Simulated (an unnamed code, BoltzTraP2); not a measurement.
## Strain and the band edges of SrAlGeH

Wanted: volume and shear deformation potentials of SrAlGeH, with elastic constants from the same runs. The cell was relaxed beforehand at this level; its volume lies 7.6 % under that of the starting entry.

Program: the unnamed code. Level of theory: DFT LDA, scalar-relativistic, plane waves, PAW. Results are calculated unless marked as measured.

## (1) Starting point

Symmetry: P3m1, No. 156, trigonal system. Conventional cell: a = 4.190 Å, b = 4.190 Å, c = 4.757 Å, α = 90.00°, β = 90.00°, γ = 120.00°. Nearest to Sr lie 3 H at 2.46 Å. Nearest to Al lie 1 H at 1.75 Å and 3 Ge at 2.46 Å. Nearest to Ge lie 3 Al at 2.46 Å. H has 1 Al at 1.75 Å and 3 Sr at 2.46 Å nearest. Farther neighbours are not listed.

## (2) Tighter thresholds

The runs that follow take small differences, which need a base closer to rest than an ordinary relaxation gives.

Contents of input.yaml:

```yaml
crystal:
  lattice:
    - [4.1900835809, 0.0, 0.0]
    - [-2.0950417905, 3.628718825, 0.0]
    - [0.0, 0.0, 4.7566158815]
  atoms:
    - { symbol: Sr, position: [0.3333333333, 0.6666666667, 0.0065535984] }
    - { symbol: Al, position: [0.0, 0.0, 0.463637694] }
    - { symbol: Ge, position: [0.6666666667, 0.3333333333, 0.5626131719] }
    - { symbol: H, position: [0.0, 0.0, 0.0963935357] }
kpoints:
  mp_grid: { grid: [12, 12, 8] }
hamiltonian:
  xc: lda
scf:
  occupations: { method: fixed }
output:
  forces: true
  stress: true
  eigenvalues: true
relax:
  adjacent_minimum: "off"
  f_tol: 0.001
  max_steps: 60
  cell: { stress_tol: 0.01 }
```

On the command line:

```
$ dft run input.yaml --threads 2 --pin off --max-ram 5120MiB --backend cpu --events-out ev --progress --plain --runs-dir out
```

Numbers of over 12 decimals in the logs are rounded to 6 here.

What it wrote:

```text
Engine: dft, x86_64-unknown-linux-gnu
Pseudopotentials: kind: paw
Pseudopotential: Sr, paw, valence charge 10, recommended cutoff 420 eV (normal), Sr.paw
Pseudopotential: Al, paw, valence charge 3, recommended cutoff 420 eV (normal), Al.paw
Pseudopotential: Ge, paw, valence charge 14, recommended cutoff 420 eV (normal), Ge.paw
[...]
cell:  # Å, volume = 72.3097 Å³
    - [4.189704, 2.8864810893991198e-11, 0]
    - [-2.094852, 3.628390, 0]
    - [0.0, 0, 4.756629]
  atoms:
    - { symbol: Sr, position: [0.333333, 0.666667, 0.00655247] }
    - { symbol: Al, position: [0, 0, 0.463593] }
    - { symbol: Ge, position: [0.666667, 0.333333, 0.562710] }
    - { symbol: H, position: [0, 0, 0.096343] }
[key lines of the parts left out:]
SCF converged after 8 iterations
Free energy (F): -8190.862991 eV
Fermi energy:    8.207639 eV
P = ⅓ Tr σ = 0.0022 GPa (0.022 kbar)
```

Run time: 25 s. Hardware: 2 threads of Intel Xeon Platinum 8488C (Sapphire Rapids), shared host; peak memory 0.55 GiB; 49 s of CPU time.

Little changed from the start: no atom moved by 0.005 Å and no cell edge by 0.1 %.

Numbers from this step:

- free energy: -8190.8630 eV
- pressure: 0.002186 GPa
- energy per atom: -2047.7157 eV
- volume per atom: 18.08 Å³
- VBM k: 0, 0, -0.5
- CBM k: 0, -0.5, 0.125
- gap on the ground-state mesh: 0.5410 eV
- direct gap on the ground-state mesh: 1.383 eV

## (3) Effective masses

Central differences along 13 directions give the curvature at each extremum. Two step lengths are used, which the caption names.

Contents of input.yaml:

```yaml
crystal:
  lattice:
    - [4.1897043712, 0.0, 0.0]
    - [-2.0948521856, 3.6283904198, 0.0]
    - [0.0, 0.0, 4.7566292737]
  atoms:
    - { symbol: Sr, position: [0.3333333333, 0.6666666667, 0.006552472] }
    - { symbol: Al, position: [0.0, 0.0, 0.4635925064] }
    - { symbol: Ge, position: [0.6666666667, 0.3333333333, 0.5627097303] }
    - { symbol: H, position: [0.0, 0.0, 0.0963432913] }
kpoints:
  mp_grid: { grid: [12, 12, 8] }
hamiltonian:
  xc: lda
scf:
  occupations: { method: gaussian, width: 0.01 }
  n_extra_bands: 10
output:
  eigenvalues: true
  eigenstates:
    kpoints:
      - [0.0, 0.449322799, 0.187042574]
      - [0.005334497, 0.44665555, 0.187042574]
      - [0.0, 0.453942609, 0.187042574]
      - [0.0, 0.449322799, 0.193098903]
      - [0.003772059, 0.450703468, 0.187042574]
      - [0.003772059, 0.44417007, 0.187042574]
      - [0.003772059, 0.447436769, 0.191325045]
      - [0.003772059, 0.447436769, 0.182760103]
      [... 204 more points cut here ...]
checkpoint:
  read: start.run
  write: ck
  compress: false
  write_wavefunctions: false
  write_every: 100000
```

What it wrote:

```text
[...]
Crystal: 4 atoms, lattice volume = 72.310 Å³
Basis set: ecut = 420 eV, 1401 PW (Γ)
Bands: 24, of which v1, the nominal top of the filled ones, is band 14 counted from 1 (13 counted from 0)
Symmetry: 6 space group operations
[...]
k-points: 131 of 1152 (time reversal used)
[...]
--- Band table (eV; the first three rows and the last of 131) ---
  k-point 0: bands = [... 10 lower, 3.5417, 6.7022, 7.3392, 7.3392, 9.4409, 11.2764, 11.2764, 12.6057, ... 6 higher]
  k-point 1: bands = [... 10 lower, 3.2773, 6.9258, 7.3966, 7.3966, 9.5459, 10.8865, 10.8865, 12.3832, ... 6 higher]
  k-point 2: bands = [... 10 lower, 2.7044, 7.4193, 7.5502, 7.5502, 9.7864, 10.3556, 10.3556, 11.6704, ... 6 higher]
  k-point 130: bands = [... 10 lower, 1.9831, 4.1110, 5.1007, 6.8111, 10.4209, 12.1598, 13.3493, 13.3520, ... 6 higher]
[key lines of the parts left out:]
SCF converged after 3 iterations
Free energy (F): -8190.862991 eV
Fermi energy:    8.477984 eV
```

It took 14 s on 2 threads; peak memory 0.57 GiB; 28 s of CPU time.

This step gave:

| Quantity | Value |
| --- | --- |
| gap | 0.4663 eV |
| least direct gap at the extrema | 1.427 eV |

Principal masses from central differences at 0.008 and 0.03 1/Å; none where several bands meet, where no mass tensor could be fitted or where the gap at the point is too small for a parabola. Band extrema:

```tsv
band	point	k1	k2	k3	valleys in the zone	degeneracy	E - E_VBM (eV)	direct gap there (eV)	m1 (m_e)	m2 (m_e)	m3 (m_e)	DOS mass of one valley (m_e)	conductivity mass (m_e)	non-parabolicity (1/eV)
conduction	(0,0.45,0.19)	0	0.4493	0.187	6	1	0.4663	1.427	0.113	0.343	0.572	0.281	0.222	0.57
conduction	K	0.3333	0.3333	0	2	1	0.921	1.764	0.197	0.997	0.998	0.581	0.424	-
conduction	Γ	0	0	0	1	1	1.233	2.102	0.133	0.133	0.946	0.256	0.187	-
valence	A	0	0	-0.5	1	1	0	1.536	0.328	0.479	0.483	0.423	0.416	-
```

The refined gap is 0.466 eV, 75 meV under the value on the ground-state mesh, which misses an extremum.

## (4) Strained cell: uniform, +0.5 %

Uniform scaling of the cell gives the volume potentials and the stiffness against it.

The cell differs from the one that the last finished run ended in (a 4.190 → 4.211 Å, b 4.190 → 4.211 Å, c 4.757 → 4.780 Å).

Contents of input.yaml:

```yaml
crystal:
  lattice:
    - [4.210652893, 0.0, 0.0]
    - [-2.1053264465, 3.6465323719, 0.0]
    - [0.0, 0.0, 4.7804124201]
  atoms:
    - { symbol: Sr, position: [0.3333333333, 0.6666666667, 0.006552472] }
    - { symbol: Al, position: [0.0, 0.0, 0.4635925064] }
    - { symbol: Ge, position: [0.6666666667, 0.3333333333, 0.5627097303] }
    - { symbol: H, position: [0.0, 0.0, 0.0963432913] }
kpoints:
  mp_grid: { grid: [9, 9, 6] }
hamiltonian:
  xc: lda
scf:
  occupations: { method: gaussian, width: 0.01 }
  n_extra_bands: 7
output:
  forces: true
  stress: true
  eigenvalues: true
  eigenstates:
    kpoints:
      - [-0.449322799, 0.449322799, -0.187042574]
      - [0.0, -0.449322799, -0.187042574]
      - [-0.449322799, 0.0, 0.187042574]
      - [0.333333333, 0.333333333, 0.0]
      - [0.0, 0.0, 0.5]
  write_potential: true
  volumetric_format: npy
relax:
  adjacent_minimum: "off"
  f_tol: 0.002
  max_steps: 30
```

What it wrote:

```text
[...]
--- Relaxed structure (5 steps of the walk, 4 accepted, 0 SCFs on fresh bases) ---
  F+E_penalty+E_count = -8190.85938330 eV   max|allowed force component| = 1.412e-3 eV/Å
  atoms:
    - { symbol: Sr, position: [0.333333, 0.666667, 0.00593607] }
    - { symbol: Al, position: [0, 0, 0.463281] }
    - { symbol: Ge, position: [0.666667, 0.333333, 0.562389] }
    - { symbol: H, position: [0, 0, 0.097591] }
[key lines of the parts left out:]
SCF converged after 2 iterations
Free energy (F): -8190.859383 eV
Fermi energy:    8.274312 eV
P = ⅓ Tr σ = -0.9006 GPa (-9.006 kbar)
```

Wall time 16 s (2 threads); peak memory 0.5 GiB; 32 s of CPU time.

Step by step:

```tsv
step	energy less that of the first step (eV)	largest force component (eV/Å)
1	0.0000	0.0398
2	0.0000	0.0367
3	0.0013	0.1225
4	-0.0002	0.0014
5	-0.0002	0.0014
```

Relaxation step 3 was tried and not accepted.

The run keeps the 6 symmetry operations that it works with, so distortions that break them were not tested.

Final coordinates:

```
Sr Al Ge H
1.0
     4.21065    0.00000    0.00000
    -2.10533    3.64653    0.00000
     0.00000    0.00000    4.78041
Sr Al Ge H
1 1 1 1
Cartesian
  0.0000 2.4310 0.0284
  0.0000 0.0000 2.2147
  2.1053 1.2155 2.6885
  0.0000 0.0000 0.4665
```

From the run's Fermi level; bands 1 to 14 are filled. Levels at the listed points:

```tsv
k1	k2	k3	band 12 (eV)	band 13 (eV)	band 14 (eV)	band 15 (eV)	band 16 (eV)	band 17 (eV)
-0.4493	0.4493	-0.187	-3.693	-1.999	-1.164	0.2274	2.069	3.151
0	-0.4493	-0.187	-3.693	-1.999	-1.164	0.2274	2.069	3.151
-0.4493	0	0.187	-3.693	-1.999	-1.164	0.2274	2.069	3.151
0.3333	0.3333	0	-4.141	-2.882	-1.045	0.7164	2.567	3.502
0	0	0.5	-0.6108	-0.6108	-0.2343	1.217	1.466	1.466
```

The pressure is -0.90 GPa.

First to last step the energy falls by 0.000 eV; the largest move, 0.006 Å, is that of H4.

## (5) Strained cell: uniform, -0.5 %

The opposite sign, so that central differences cancel the even orders.

The cell differs from the one that the last finished run ended in (a 4.211 → 4.169 Å, b 4.211 → 4.169 Å, c 4.780 → 4.733 Å).

input.yaml, as its differences from that of step 4:

```diff
@@ -2,5 +2,5 @@
   lattice:
-    - [4.210652893, 0.0, 0.0]
-    - [-2.1053264465, 3.6465323719, 0.0]
-    - [0.0, 0.0, 4.7804124201]
+    - [4.1687558493, 0.0, 0.0]
+    - [-2.0843779247, 3.6102484677, 0.0]
+    - [0.0, 0.0, 4.7328461274]
   atoms:
```

What it wrote:

```text
[...]
Crystal: 4 atoms, lattice volume = 71.230 Å³
Basis set: ecut = 420 eV, 1389 PW (Γ)
Bands: 21, of which v1, the nominal top of the filled ones, is band 14 counted from 1 (13 counted from 0)
Symmetry: 6 space group operations
[...]
k-points: 62 of 486 (time reversal used)
[...]
--- Relaxed structure (4 steps of the walk, 3 accepted, 0 SCFs on fresh bases) ---
  F+E_penalty+E_count = -8190.85928695 eV   max|allowed force component| = 6.046e-4 eV/Å
  atoms:
    - { symbol: Sr, position: [0.333333, 0.666667, 0.00720368] }
    - { symbol: Al, position: [0, 0, 0.464010] }
    - { symbol: Ge, position: [0.666667, 0.333333, 0.562805] }
    - { symbol: H, position: [0, 0, 0.095179] }
[key lines of the parts left out:]
SCF converged after 5 iterations
Free energy (F): -8190.859287 eV
Fermi energy:    8.617711 eV
P = ⅓ Tr σ = 0.9641 GPa (9.641 kbar)
```

It took 14 s on 2 threads; peak memory 0.49 GiB.

The steps of the relaxation:

```tsv
step	energy less that of the first step (eV)	largest force component (eV/Å)
1	0.0000	0.0397
2	0.0000	0.0395
3	-0.0001	0.0141
4	-0.0001	0.0006
```

Relaxation step 2 was tried and not accepted.

The run keeps the 6 symmetry operations that it works with, so distortions that break them were not tested.

The relaxed structure:

```xyz
4
Lattice="4.1688 0.0000 0.0000 -2.0844 3.6102 0.0000 0.0000 0.0000 4.7328" Properties=species:S:1:pos:R:3 pbc="T T T"
Sr    0.0000    2.4068    0.0341
Al    0.0000    0.0000    2.1961
Ge    2.0844    1.2034    2.6637
H     0.0000    0.0000    0.4505
```

From the run's Fermi level; bands 1 to 14 are filled. Levels at the listed points:

```tsv
k1	k2	k3	band 12 (eV)	band 13 (eV)	band 14 (eV)	band 15 (eV)	band 16 (eV)	band 17 (eV)
-0.4493	0.4493	-0.187	-3.758	-2.054	-1.232	0.2315	2.105	3.177
0	-0.4493	-0.187	-3.758	-2.054	-1.232	0.2315	2.105	3.177
-0.4493	0	0.187	-3.758	-2.054	-1.232	0.2315	2.105	3.177
0.3333	0.3333	0	-4.255	-2.919	-1.115	0.6505	2.583	3.52
0	0	0.5	-0.6373	-0.6373	-0.2401	1.384	1.452	1.452
```

The pressure is 0.96 GPa.

From the first step to the last the energy fell by 0.000 eV, and the largest move was 0.006 Å (H4).

## (6) Strained cell: along x, +0.5 %

A stretch along x gives the potentials and stresses for that axis.

The cell differs from the one that the last finished run ended in (a 4.169 → 4.211 Å, b 4.169 → 4.195 Å, c 4.733 → 4.757 Å).

input.yaml, as its differences from that of step 5:

```diff
@@ -2,5 +2,5 @@
   lattice:
-    - [4.1687558493, 0.0, 0.0]
-    - [-2.0843779247, 3.6102484677, 0.0]
-    - [0.0, 0.0, 4.7328461274]
+    - [4.210652893, 0.0, 0.0]
+    - [-2.1053264465, 3.6283904198, 0.0]
+    - [0.0, 0.0, 4.7566292737]
   atoms:
```

What it wrote:

```text
[...]
Crystal: 4 atoms, lattice volume = 72.671 Å³
Basis set: ecut = 420 eV, 1405 PW (Γ)
Bands: 21, of which v1, the nominal top of the filled ones, is band 14 counted from 1 (13 counted from 0)
Symmetry: 2 space group operations
[...]
k-points: 140 of 486 (time reversal used)
[...]
--- Relaxed structure (5 steps of the walk, 4 accepted, 0 SCFs on fresh bases) ---
  F+E_penalty+E_count = -8190.86163476 eV   max|allowed force component| = 1.019e-4 eV/Å
  atoms:
    - { symbol: Sr, position: [0.333695, 0.667391, 0.00651384] }
    - { symbol: Al, position: [-3.74773066176032e-5, -7.495461323520644e-5, 0.463781] }
    - { symbol: Ge, position: [0.666268, 0.332537, 0.562456] }
    - { symbol: H, position: [7.385034664064516e-5, 0.000147701, 0.096447] }
[key lines of the parts left out:]
SCF converged after 3 iterations
Free energy (F): -8190.861635 eV
Fermi energy:    8.377861 eV
P = ⅓ Tr σ = -0.3639 GPa (-3.639 kbar)
```

Run time: 36 s. Hardware: 2 threads; peak memory 0.59 GiB; 71 s of CPU time.

Hardly anything moved in the relaxation; the energy changed by under 0.2 meV an atom.

From the run's Fermi level; bands 1 to 14 are filled. Levels at the listed points:

```tsv
k1	k2	k3	band 12 (eV)	band 13 (eV)	band 14 (eV)	band 15 (eV)	band 16 (eV)	band 17 (eV)
-0.4493	0.4493	-0.187	-3.7	-2	-1.174	0.2456	2.099	3.178
0	-0.4493	-0.187	-3.696	-2.042	-1.17	0.2115	2.103	3.154
-0.4493	0	0.187	-3.7	-2	-1.174	0.2456	2.099	3.178
0.3333	0.3333	0	-4.17	-2.873	-1.05	0.7055	2.592	3.504
0	0	0.5	-0.6329	-0.6032	-0.2213	1.257	1.446	1.482
```

## (7) Strained cell: along x, -0.5 %

The opposite sign, so that central differences cancel the even orders.

The cell differs from the one that the last finished run ended in (a 4.211 → 4.169 Å, b 4.195 → 4.184 Å, γ 120.1 → 119.9°).

input.yaml, as its differences from that of step 6:

```diff
@@ -2,4 +2,4 @@
   lattice:
-    - [4.210652893, 0.0, 0.0]
-    - [-2.1053264465, 3.6283904198, 0.0]
+    - [4.1687558493, 0.0, 0.0]
+    - [-2.0843779247, 3.6283904198, 0.0]
     - [0.0, 0.0, 4.7566292737]
```

What it wrote:

```text
[...]
Crystal: 4 atoms, lattice volume = 71.948 Å³
Basis set: ecut = 420 eV, 1393 PW (Γ)
Bands: 21, of which v1, the nominal top of the filled ones, is band 14 counted from 1 (13 counted from 0)
Symmetry: 2 space group operations
[...]
k-points: 140 of 486 (time reversal used)
[...]
--- Relaxed structure (5 steps of the walk, 4 accepted, 0 SCFs on fresh bases) ---
  F+E_penalty+E_count = -8190.86158659 eV   max|allowed force component| = 4.755e-4 eV/Å
  atoms:
    - { symbol: Sr, position: [0.332959, 0.665918, 0.00658807] }
    - { symbol: Al, position: [2.2892695706499622e-5, 4.5785391412999244e-5, 0.463463] }
    - { symbol: Ge, position: [0.667066, 0.334132, 0.562806] }
    - { symbol: H, position: [-4.7960026423883536e-5, -9.592005284776707e-5, 0.096340] }
[key lines of the parts left out:]
SCF converged after 2 iterations
Free energy (F): -8190.861587 eV
Fermi energy:    8.495523 eV
P = ⅓ Tr σ = 0.3769 GPa (3.769 kbar)
```

Elapsed: 33 s, on 2 threads; peak memory 0.59 GiB.

Hardly anything moved in the relaxation; the energy changed by under 0.2 meV an atom.

From the run's Fermi level; bands 1 to 14 are filled. Levels at the listed points:

```tsv
k1	k2	k3	band 12 (eV)	band 13 (eV)	band 14 (eV)	band 15 (eV)	band 16 (eV)	band 17 (eV)
-0.4493	0.4493	-0.187	-3.735	-2.037	-1.205	0.2291	2.091	3.165
0	-0.4493	-0.187	-3.739	-1.994	-1.209	0.2627	2.087	3.191
-0.4493	0	0.187	-3.735	-2.037	-1.205	0.2291	2.091	3.165
0.3333	0.3333	0	-4.208	-2.913	-1.094	0.6791	2.574	3.534
0	0	0.5	-0.6291	-0.5977	-0.2372	1.338	1.473	1.49
```

## (8) Strained cell: along z, +0.5 %

A stretch along z gives the potentials and stresses for that axis.

The cell differs from the one that the last finished run ended in (a 4.169 → 4.190 Å, c 4.757 → 4.780 Å; other edges change by under 0.2 %).

input.yaml, as its differences from that of step 7:

```diff
@@ -2,5 +2,5 @@
   lattice:
-    - [4.1687558493, 0.0, 0.0]
-    - [-2.0843779247, 3.6283904198, 0.0]
-    - [0.0, 0.0, 4.7566292737]
+    - [4.1897043712, 0.0, 0.0]
+    - [-2.0948521856, 3.6283904198, 0.0]
+    - [0.0, 0.0, 4.7804124201]
   atoms:
```

What it wrote:

```text
[...]
Crystal: 4 atoms, lattice volume = 72.671 Å³
Basis set: ecut = 420 eV, 1413 PW (Γ)
Bands: 21, of which v1, the nominal top of the filled ones, is band 14 counted from 1 (13 counted from 0)
Symmetry: 6 space group operations
[...]
k-points: 62 of 486 (time reversal used)
[...]
--- Relaxed structure (7 steps of the walk, 5 accepted, 0 SCFs on fresh bases) ---
  F+E_penalty+E_count = -8190.86209239 eV   max|allowed force component| = 3.987e-4 eV/Å
  atoms:
    - { symbol: Sr, position: [0.333333, 0.666667, 0.00598187] }
    - { symbol: Al, position: [-1.0911026982673817e-19, 0, 0.462953] }
    - { symbol: Ge, position: [0.666667, 0.333333, 0.562804] }
    - { symbol: H, position: [1.9043390622760724e-19, 0, 0.097459] }
[key lines of the parts left out:]
SCF converged after 4 iterations
Free energy (F): -8190.862092 eV
Fermi energy:    8.385618 eV
P = ⅓ Tr σ = -0.1894 GPa (-1.894 kbar)
```

It took 22 s on 2 threads; peak memory 0.49 GiB.

[end of part 1 of 2]

[Launcher and loader lines and one remark on files are left out of these logs.]

[Logs are printed without paths, hosts, clocks, repeated set-up lines and the standing remarks that a program may print on its own settings, such as how far it seeks lower states.]

[Hosts, paths, dates, database ids (printed as entryN), source tags and the programs' standing remarks are cut or masked in the printed files.]
